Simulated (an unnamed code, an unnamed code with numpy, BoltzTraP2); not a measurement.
# Li2HN: Seebeck coefficient, 600 K against p-type doping, fitted and tested on a withheld row

System: Li2HN, 2 Li, 1 H and 1 N in the cell, space group R3m. Cell as run: a = 3.550, b = 3.550, c = 3.550 Å, angles 59.0, 59.0, 59.0°, 4 atoms. From the study “Band extrema and thermoelectric coefficients of Li2HN”.

Method: DFT PBEsol+D3(BJ), scalar-relativistic, plane waves, PAW (unnamed code). Settings shared by all rows: cutoff 420 eV. A second conduction valley lies only 0.012 eV higher, about kT at 300 K or less and within the error of the functional, so it shares the electrons and the place of the minimum is not settled. Semilocal functionals usually give gaps that are too small, and light masses that are too light along with them.

Boltzmann transport in rigid bands with a constant relaxation time, without phonon drag. Mean of the diagonal.

Computed values, one withheld:

```csv
p-type doping (cm⁻³),"Seebeck coefficient, 600 K (μV/K)"
1.000e17,930.0
1.000e18,731.6
3.000e18,636.9
1.000e19,533.3
3.000e19,?
1.000e20,336.5
3.000e20,245.4
1.000e21,153.9
```

Q: What Seebeck coefficient, 600 K should the row at p-type doping = 3.000e19 cm⁻³ hold? Fit a suitable law to the other rows.

**Law.** For a non-degenerate semiconductor the Seebeck coefficient moves by (k/e) ln 10 = 198 μV/K for each decade of carriers, a straight line in log10 n. Only rows with |S| over 200 μV/K (a picked bound, near the onset of degeneracy) and past any maximum of |S| are used. In symbols, S = c0 + c1 log10 n, with Seebeck coefficient, 600 K in μV/K.

**Fit.** Least squares on 6 rows: the means are 18.8257 for log10 n and 568.95 for the value; the sums about the means are Sxx = 8.27271 and Sxy = -1630.62. So c1 = Sxy/Sxx = -197.109 and c0 = 568.95 − c1 × 18.8257 = 4279.65.

```csv
p-type doping (cm⁻³),log10 n,computed,fit,computed − fit
1.000e17,17,930.0,928.80,1.20
1.000e18,18,731.6,731.69,-0.09
3.000e18,18.477,636.9,637.67,-0.77
1.000e19,19,533.3,534.58,-1.28
1.000e20,20,336.5,337.47,-0.97
3.000e20,20.477,245.4,243.45,1.95
```

The slope is -197 μV/K a decade, 99 % of the non-degenerate 198.

**Prediction.** At p-type doping = 3.000e19 cm⁻³, log10 n = 19.477, so the law predicts 440.56 μV/K. The computed value is 439.0 μV/K, 1.56 below the prediction (0.4 % of it). The row lies between fitted rows, so this is an interpolation. The miss is 1.3 times the rms residual of the fit, 1.19.

Wall times in the study that this comes from, which may hold more runs than are used here (unnamed code, PBEsol+D3(BJ), Li2HN, 4 atoms, cutoff 420 eV), all on 2 threads of Arm Neoverse V2, shared host:

| run | k-mesh | dense mesh | runs | wall time |
| --- | --- | --- | --- | --- |
| SCF | 6×6×6 | – | 1 | 0.67 s |
| cell relaxation | 9×9×9 | – | 3 | 3.3 to 16 s each |
| SCF, dense-mesh levels and bands, from a saved state | 9×9×9 | 18×18×18 | 1 | 9.4 s |
| SCF and states at listed k-points, from a saved state | 9×9×9 | – | 3 | 2.2 to 4.9 s each |

[Launcher and loader lines and one remark on files are left out of these logs.]

[Logs are printed without paths, hosts, clocks, repeated set-up lines and the standing remarks that a program may print on its own settings, such as how far it seeks lower states.]

[Hosts, paths, dates, database ids (printed as entryN), source tags and the programs' standing remarks are cut or masked in the printed files.]
